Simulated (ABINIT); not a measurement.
# Pt (Fm-3m): electron-phonon coupling, part 5 of 5

Wanted: the coupling constant λ of Pt (Fm-3m) at ambient pressure.

ABINIT 10.8.3; DFT PBE, scalar-relativistic, plane waves, PseudoDojo norm-conserving pseudopotentials.

So far, electron-phonon coupling constant: step 10 (coupling on the Fermi surface) 0.571. Also logarithmic mean frequency weighted by the coupling (K): step 10 142. The relaxed cell has a = 3.970 Å (conventional setting).

## 11. Coupling on the Fermi surface

The same sum with Gaussians of 0.14 eV shows how far λ hangs on the way of summing.

The input, eph.abi:

```
# electron-phonon driver
optdriver 7
eph_task 1
getwfk_filepath "nscfo_WFK"
getddb_filepath "all_DDB"
getdvdb_filepath "all_DVDB"
ddb_ngqpt 4 4 4
eph_intmeth 1
eph_fsmear 0.005
eph_fsewin 0.15
symdynmat 0
dipdip 0
dipquad 0
quadquad 0
ph_ngqpt 12 12 12
ph_nqshift 1
ph_qshift 0.0 0.0 0.0
ph_intmeth 1
ph_smear 3.0 meV
ph_ndivsm 8
ph_nqpath 3
ph_qpath 
    0.0 0.0 0.0
    0.5 0.0 0.5
    0.625 0.25 0.625
prtphdos 0

# basis, mesh and filling
ecut 38.0
ngkpt 36 36 36
nshiftk 1
shiftk 0.0 0.0 0.0
istwfk *1
occopt 7
tsmear 0.01
nband 15
nstep 100
diemac 1000000.0
prtebands 0
prtgsr 0

# cell and atoms
acell 5.304318594 5.304318594 5.304318594
rprim 
    0.0 0.7071067812 0.7071067812
    0.7071067812 0.0 0.7071067812
    0.7071067812 0.7071067812 0.0
ntypat 1
znucl 78
natom 1
typat 1
xred 
    0.0 0.0 0.0
pp_dirpath "./pseudo"
pseudos "Pt.upf"
```

Launch:

```bash
OMP_NUM_THREADS=1 mpirun -n 16 abinit eph.abi > eph.log
```

eph.abo, the main output file:

```text
[banners, grids, parts of the stress and lines that vanish by symmetry left out]
- input  file    -> eph.abi
- output file    -> eph.abo
- root for input  files -> ephi
- root for output files -> epho

 Symmetries : space group Fm -3 m (#225); Bravais cF (face-center cubic)
================================================================================
 Values of the parameters that define the memory need of the present run
     intxc =       0    ionmov =       0      iscf =       7    lmnmax =       8
     lnmax =       8     mgfft =      30  mpssoang =       4    mqgrid =    3001
     natom =       1  nloc_mem =       1    nspden =       1   nspinor =       1
    nsppol =       1      nsym =      48    n1xccc =    2501    ntypat =       1
    occopt =       7   xclevel =       2
-    mband =          15        mffmem =           1         mkmem =          78
       mpw =        1243          nfft =       27000          nkpt =        1240
================================================================================
================================================================================

--------------------------------------------------------------------------------
------------- Echo of variables that govern the present computation ------------
--------------------------------------------------------------------------------
-
- outvars: echo of selected default values
-   iomode0 =  0 , fftalg0 =312 , wfoptalg0 =  0
-
- outvars: echo of global parameters not present in the input file
-  max_nthreads =    1
-
 -outvars: echo values of preprocessed input variables --------
            acell      5.3043185940E+00  5.3043185940E+00  5.3043185940E+00 Bohr
              amu      1.95080000E+02
        ddb_ngqpt        4    4    4
           dipdip           0
          dipquad           0
             ecut      3.80000000E+01 Hartree
       eph_fsewin      1.50000000E-01 Hartree
       eph_fsmear      5.00000000E-03 Hartree
      eph_intmeth           1
-          fftalg         312
           istwfk        1    0    0    0    0    0    0    0    0    0
                         0    0    0    0    0    0    0    0    1    0
                         0    0    0    0    0    0    0    0    0    0
                         0    0    0    0    0    0    0    0    0    0
                         0    0    0    0    0    0    0    0    0    0
                       outvar_i_n : Printing only first  50 k-points.
              ixc     -101130
              kpt      0.00000000E+00  0.00000000E+00  0.00000000E+00
                       2.77777778E-02  0.00000000E+00  0.00000000E+00
                       5.55555556E-02  0.00000000E+00  0.00000000E+00
                       8.33333333E-02  0.00000000E+00  0.00000000E+00
                       [...]
                       outvar_i_n : Printing only first  50 k-points.
         kptrlatt       36    0    0      0   36    0      0    0   36
          kptrlen      1.90955469E+02
P           mkmem          78
            natom           1
            nband          15
            ngfft          30      30      30
             nkpt        1240
            nstep         100
             nsym          48
           ntypat           1
              occ      2.000000  2.000000  2.000000  2.000000  2.000000  2.000000
                       2.000000  2.000000  2.000000  0.000000  0.000000  0.000000
                       0.000000  0.000000  0.000000
                       2.000000  2.000000  2.000000  2.000000  2.000000  2.000000
                       [...]
                       prtocc : prtvol=0, do not print more k-points.
           occopt           7
        optdriver           7
       ph_intmeth        1
        ph_ndivsm           8
         ph_ngqpt       12   12   12
        ph_nqpath           3
         ph_smear      1.10247967E-04 Hartree
        prtebands           0
           prtgsr           0
         prtphdos           0
         quadquad           0
            rprim      0.0000000000E+00  7.0710678120E-01  7.0710678120E-01
                       7.0710678120E-01  0.0000000000E+00  7.0710678120E-01
                       7.0710678120E-01  7.0710678120E-01  0.0000000000E+00
          spgroup         225
        symdynmat        0
           symrel      1  0  0   0  1  0   0  0  1      -1  0  0   0 -1  0   0  0 -1
                       0 -1  1   0 -1  0   1 -1  0       0  1 -1   0  1  0  -1  1  0
                      -1  0  0  -1  0  1  -1  1  0       1  0  0   1  0 -1   1 -1  0
                       0  1 -1   1  0 -1   0  0 -1       0 -1  1  -1  0  1   0  0  1
                       [...]
            typat      1
              wtk        0.00002    0.00017    0.00017    0.00017    0.00017    0.00017
                         0.00017    0.00017    0.00017    0.00017    0.00017    0.00017
                         0.00017    0.00017    0.00017    0.00017    0.00017    0.00017
                         0.00009    0.00013    0.00051    0.00051    0.00051    0.00051
                       [...]
                       outvars : Printing only first  50 k-points.
            znucl       78.00000

================================================================================

 chkinp: Checking input parameters for consistency.

================================================================================
== DATASET  1 ==================================================================
-   mpi_nproc: 16, omp_nthreads: 1 (-1 if OMP is not activated)

--- !DatasetInfo
iteration_state: {dtset: 1, }
dimensions: {natom: 1, nkpt: 1240, mband: 15, nsppol: 1, nspinor: 1, nspden: 1, mpw: 1243, }
cutoff_energies: {ecut:  38.0, pawecutdg:  -1.0, }
electrons: {nelect:   1.80000000E+01, charge:   0.00000000E+00, occopt:   7.00000000E+00, tsmear:   1.00000000E-02, }
meta: {optdriver: 7, eph_task: 1, }
...

 mkfilename: getwfk from: nscfo_WFK

 mkfilename: getddb from: all_DDB

 mkfilename: getdvdb from: all_DVDB

- Reading GS states from WFK file: nscfo_WFK
- Reading DDB from file: all_DDB
- Reading DVDB from file: all_DVDB

  ==== Info on the Cryst% object ====
 Real(R)+Recip(G) space primitive vectors, cartesian coordinates (Bohr,Bohr^-1):
 R(1)=  0.0000000  3.7507196  3.7507196  G(1)= -0.1333078  0.1333078  0.1333078
 R(2)=  3.7507196  0.0000000  3.7507196  G(2)=  0.1333078 -0.1333078  0.1333078
 R(3)=  3.7507196  3.7507196  0.0000000  G(3)=  0.1333078  0.1333078 -0.1333078
 Unit cell volume ucvol=  1.0552948E+02 bohr^3
 Angles (23,13,12)=  6.00000000E+01  6.00000000E+01  6.00000000E+01 degrees
 Time-reversal symmetry is present
 Reduced atomic positions [iatom, xred, symbol]:
    1)    0.0000000  0.0000000  0.0000000  Pt

 DDB file with 8 blocks has been read.
- Cannot find dielectric tensor and Born effective charges in DDB file: all_DDB
 Values initialized with zeros.
- Cannot find quadrupole tensor in DDB file: all_DDB
 Values initialized with zeros.
       Homogeneous q point set in the B.Z.
 Grid q points  :       64
  1)   0.00000000E+00  0.00000000E+00  0.00000000E+00
  2)   2.50000000E-01  0.00000000E+00  0.00000000E+00
  3)   5.00000000E-01  0.00000000E+00  0.00000000E+00
  4)  -2.50000000E-01  0.00000000E+00  0.00000000E+00
  5)   0.00000000E+00  2.50000000E-01  0.00000000E+00
  6)   2.50000000E-01  2.50000000E-01  0.00000000E+00
  7)   5.00000000E-01  2.50000000E-01  0.00000000E+00
  8)  -2.50000000E-01  2.50000000E-01  0.00000000E+00
  9)   0.00000000E+00  5.00000000E-01  0.00000000E+00
 10)   2.50000000E-01  5.00000000E-01  0.00000000E+00
 11)   5.00000000E-01  5.00000000E-01  0.00000000E+00
 12)  -2.50000000E-01  5.00000000E-01  0.00000000E+00
 13)   0.00000000E+00 -2.50000000E-01  0.00000000E+00
 14)   2.50000000E-01 -2.50000000E-01  0.00000000E+00
[...]
58)   2.50000000E-01  5.00000000E-01 -2.50000000E-01
 59)   5.00000000E-01  5.00000000E-01 -2.50000000E-01
 60)  -2.50000000E-01  5.00000000E-01 -2.50000000E-01
 61)   0.00000000E+00 -2.50000000E-01 -2.50000000E-01
 62)   2.50000000E-01 -2.50000000E-01 -2.50000000E-01
 63)   5.00000000E-01 -2.50000000E-01 -2.50000000E-01
 64)  -2.50000000E-01 -2.50000000E-01 -2.50000000E-01

 The interatomic forces have been obtained

--- Pseudopotential description ------------------------------------------------
- pspini: atom type   1  psp file is ./pseudo/Pt.upf

   4.77721329E+02                                ecore*ucvol(ha*bohr**3)
--------------------------------------------------------------------------------

 Linear tetrahedron method.
 Mesh step:  10.0 (meV) with npts: 13872
 From emin: -91.2 to emax:  47.5 (eV)
 Number of k-points in the IBZ: 1240
 Fermi level:   1.56198743E+01 (eV)
 Total electron DOS at Fermi level in states/eV:   2.20903491E+00
 Total number of electrons at eF:   18.0

- Writing electron DOS to file: epho_EDOS

 ==== Fermi surface info ====
 FS integration done with gaussian method and broadening:  0.1 (meV)
 Total number of k-points in the full mesh: 46656
 For spin: 1
    Number of BZ k-points close to the Fermi surface: 46656 [100.0 %]
    Maximum number of bands crossing the Fermi level: 5
    min band: 6
    Max band: 10

 q-point =    0.000000E+00    0.000000E+00    0.000000E+00
 Mode number    Frequency (Ha)  Linewidth (Ha)  Lambda(q,n)
    1        0.000000E+00    0.000000E+00    0.000000E+00
    2        0.000000E+00    0.000000E+00    0.000000E+00
    3        0.000000E+00    0.000000E+00    0.000000E+00

 q-point =    2.500000E-01    0.000000E+00    0.000000E+00
 Mode number    Frequency (Ha)  Linewidth (Ha)  Lambda(q,n)
    1        2.352219E-04    2.275259E-06    2.177571E-01
    2        2.352219E-04    2.275250E-06    2.177562E-01
    3        5.773763E-04    4.772806E-06    7.581460E-02

 q-point =    5.000000E-01    0.000000E+00    0.000000E+00
 Mode number    Frequency (Ha)  Linewidth (Ha)  Lambda(q,n)
    1        3.984604E-04    2.977364E-06    9.930212E-02
    2        3.984604E-04    2.977362E-06    9.930208E-02
    3        8.398777E-04    3.439177E-06    2.581781E-02

 q-point =    2.500000E-01    2.500000E-01    0.000000E+00
 Mode number    Frequency (Ha)  Linewidth (Ha)  Lambda(q,n)
    1        3.390063E-04    2.636377E-06    1.214756E-01
    2        3.390063E-04    2.636377E-06    1.214756E-01
    3        5.938971E-04    6.662133E-06    1.000202E-01

 q-point =    5.000000E-01    2.500000E-01    0.000000E+00
 Mode number    Frequency (Ha)  Linewidth (Ha)  Lambda(q,n)
    1        4.615093E-04    3.920915E-06    9.748178E-02
    2        4.916764E-04    7.800661E-06    1.708715E-01
[...]
q-point =   -2.500000E-01    2.500000E-01    0.000000E+00
 Mode number    Frequency (Ha)  Linewidth (Ha)  Lambda(q,n)
[...]
3        7.167527E-04    5.740544E-06    5.917133E-02

 q-point =    5.000000E-01    5.000000E-01    0.000000E+00
 Mode number    Frequency (Ha)  Linewidth (Ha)  Lambda(q,n)
    1        5.470996E-04    6.985724E-06    1.235878E-01
    2        5.470996E-04    6.985724E-06    1.235878E-01
    3        8.144285E-04    6.645529E-06    5.305430E-02

 q-point =   -2.500000E-01    5.000000E-01    2.500000E-01
 Mode number    Frequency (Ha)  Linewidth (Ha)  Lambda(q,n)
    1        4.680102E-04    8.859733E-06    2.141938E-01
    2        6.583894E-04    4.925410E-06    6.016912E-02
    3        6.583894E-04    4.925405E-06    6.016906E-02

 lambda=   0.3700

== END DATASET(S) ==============================================================
================================================================================

 -outvars: echo values of variables after computation
            acell      5.3043185940E+00  5.3043185940E+00  5.3043185940E+00 Bohr
           etotal      0.0000000000E+00
            fcart      0.0000000000E+00  0.0000000000E+00  0.0000000000E+00
           strten      0.0000000000E+00  0.0000000000E+00  0.0000000000E+00
================================================================================
```

Wall time 5.6 min (16 MPI ranks of Arm Neoverse V1, shared host).

This step gave:

- electron-phonon coupling constant: 0.37
- logarithmic mean frequency weighted by the coupling: 132.4 K

Couplings of single modes at the solved wavevectors; frequencies and widths converted from Hartree. Mode couplings:

| q (fractions) | mode | frequency (cm⁻¹) | lambda | linewidth (GHz) |
| --- | --- | --- | --- | --- |
| 0.25 0 0 | 1 | 51.6 | 0.2178 | 14.97 |
| 0.25 0 0 | 2 | 51.6 | 0.2178 | 14.97 |
| 0.25 0 0 | 3 | 126.7 | 0.0758 | 31.4 |
| 0.5 0 0 | 1 | 87.5 | 0.0993 | 19.59 |
| 0.5 0 0 | 2 | 87.5 | 0.0993 | 19.59 |
| 0.5 0 0 | 3 | 184.3 | 0.0258 | 22.63 |
| 0.25 0.25 0 | 1 | 74.4 | 0.1215 | 17.35 |
| 0.25 0.25 0 | 2 | 74.4 | 0.1215 | 17.35 |
| 0.25 0.25 0 | 3 | 130.3 | 0.1 | 43.83 |
| 0.5 0.25 0 | 1 | 101.3 | 0.0975 | 25.8 |
| 0.5 0.25 0 | 2 | 107.9 | 0.1709 | 51.33 |
| 0.5 0.25 0 | 3 | 167.2 | 0.0356 | 25.65 |
| -0.25 0.25 0 | 1 | 72.6 | 0.3247 | 44.17 |
| -0.25 0.25 0 | 2 | 107.2 | 0.1521 | 45.05 |
| -0.25 0.25 0 | 3 | 157.3 | 0.0592 | 37.77 |
| 0.5 0.5 0 | 1 | 120.1 | 0.1236 | 45.96 |
| 0.5 0.5 0 | 2 | 120.1 | 0.1236 | 45.96 |
| 0.5 0.5 0 | 3 | 178.7 | 0.0531 | 43.73 |
| -0.25 0.5 0.25 | 1 | 102.7 | 0.2142 | 58.29 |
| -0.25 0.5 0.25 | 2 | 144.5 | 0.0602 | 32.41 |
| -0.25 0.5 0.25 | 3 | 144.5 | 0.0602 | 32.41 |

ω_log is not in the output file: it is worked out here from the mode couplings with the weights of the stars. The run also writes an interpolated α²F; it is smeared by 3 meV, which distorts soft spectra, and is not used here.

λ sums to 0.37 on the q mesh, where the acoustic modes at Γ count as zero, against 0.57 by tetrahedra; the strongest single coupling, 0.32, is that of mode 1 at q = (-0.25 0.25 0).

## 12. Electron-phonon sums

The same sum with Gaussians of 0.27 eV shows how far λ hangs on the way of summing.

eph.abi, as its differences from that of step 11:

```diff
@@ -8,3 +8,3 @@
 eph_intmeth 1
-eph_fsmear 0.005
+eph_fsmear 0.01
 eph_fsewin 0.15
```

eph.abo, the main output file:

```text
[banners, grids, parts of the stress and lines that vanish by symmetry left out]
- input  file    -> eph.abi
- output file    -> eph.abo
- root for input  files -> ephi
[...]
Symmetries : space group Fm -3 m (#225); Bravais cF (face-center cubic)
[...]
mpw =        1243          nfft =       27000          nkpt =        1240
[...]
== DATASET  1 ==================================================================
[...]
cutoff_energies: {ecut:  38.0, pawecutdg:  -1.0, }
[...]
Total number of k-points in the full mesh: 46656
[...]
lambda=   0.2871
[...]
fcart      0.0000000000E+00  0.0000000000E+00  0.0000000000E+00
           strten      0.0000000000E+00  0.0000000000E+00  0.0000000000E+00
================================================================================

[key lines of the parts left out:]
Fermi level:   1.56198743E+01 (eV)
```

The job ended after 5.6 min (16 MPI ranks; 89 min of CPU time).

Numbers from this step:

```yaml
electron_phonon_coupling_constant: 0.2871
logarithmic_mean_frequency_weighted_by_the_coupling: 133.5 K
```

Couplings of single modes at the solved wavevectors; frequencies and widths converted from Hartree. Mode couplings:

```
 q (fractions)  mode  frequency (cm⁻¹)  lambda  linewidth (GHz)
      0.25 0 0     1              51.6  0.1692            11.63
      0.25 0 0     2              51.6  0.1692            11.63
      0.25 0 0     3             126.7  0.0546             22.6
       0.5 0 0     1              87.5  0.0712            14.05
       0.5 0 0     2              87.5  0.0712            14.05
       0.5 0 0     3             184.3  0.0185             16.2
   0.25 0.25 0     1              74.4  0.1051            15.01
   0.25 0.25 0     2              74.4  0.1051            15.01
   0.25 0.25 0     3             130.3  0.0721            31.59
    0.5 0.25 0     1             101.3  0.0822            21.75
    0.5 0.25 0     2             107.9  0.1466            44.05
    0.5 0.25 0     3             167.2  0.0305            22.01
  -0.25 0.25 0     1              72.6  0.2118            28.81
  -0.25 0.25 0     2             107.2  0.1006             29.8
  -0.25 0.25 0     3             157.3  0.0407            25.95
     0.5 0.5 0     1             120.1  0.0833               31
     0.5 0.5 0     2             120.1  0.0833               31
     0.5 0.5 0     3             178.7  0.0364               30
-0.25 0.5 0.25     1             102.7  0.1866             50.8
-0.25 0.5 0.25     2             144.5  0.0585            31.48
-0.25 0.5 0.25     3             144.5  0.0585            31.48
```

ω_log is not in the output file: it is worked out here from the mode couplings with the weights of the stars. The run also writes an interpolated α²F; it is smeared by 3 meV, which distorts soft spectra, and is not used here.

λ sums to 0.29 on the q mesh, where the acoustic modes at Γ count as zero, against 0.57 by tetrahedra; the strongest single coupling, 0.21, is that of mode 1 at q = (-0.25 0.25 0).

## 13. The ways of summing compared

On a dense enough mesh, tetrahedra and narrow Gaussians give the same coupling.

λ by way of summing:

```
Fermi-surface sums  lambda (q mesh)  ω_log (K)  CPU time (s)
        tetrahedra           0.5707      141.7          2182
 Gaussian 0.005 Ha             0.37      132.4          5366
  Gaussian 0.01 Ha           0.2871      133.5          5343
```

An estimate of Tc was made after this but is left out: it hangs exponentially on λ, which these sums or this cell don't settle.

On the q mesh λ spans 0.29 to 0.57, so the value hangs on the way of summing and is not settled.

## 14. Outcome

- space group after relaxation: Fm-3m
- volume per atom: 15.6 Å³
- q mesh: 4×4×4
- lowest mode on the q mesh (acoustic ones at the zone centre apart): 51.6 cm⁻¹
- zero-point energy per atom: 21 meV
- heat capacity at 300 K: 24.3 J/(mol atoms K)
- vibrational entropy at 300 K: 42.3 J/(mol atoms K)
- electron-phonon coupling constant: 0.571
- logarithmic mean frequency weighted by the coupling: 141.7 K
- density of states at the Fermi level: 2.21 states/eV/cell
- imaginary modes on the q mesh: none

In words: These meshes don't fix the electron-phonon coupling of Pt (Fm-3m): λ on the q mesh runs from 0.29 to 0.57 with the way of summing. Pt (Fm-3m) is dynamically stable on the 4×4×4 mesh; its spectrum reaches 184 cm⁻¹. The base run prints -0.78 GPa, mostly the error of a finite basis; the relaxation, with a smoothed and higher cutoff, had brought the cell to rest. These are harmonic frequencies at zero temperature: anharmonic shifts and linewidths and thermal expansion are left out. Spin-orbit coupling is left out, which can matter for the heavy elements here. In a metal the frequencies hang on the k mesh and the smearing, most of all near Kohn anomalies.

[Host names and launcher messages were left out of these logs when they were recorded.]

[Logs are printed without paths, hosts, clocks, repeated set-up lines and the standing remarks that a program may print on its own settings, such as how far it seeks lower states.]

[Hosts, paths, dates, database ids (printed as entryN), source tags and the programs' standing remarks are cut or masked in the printed files.]
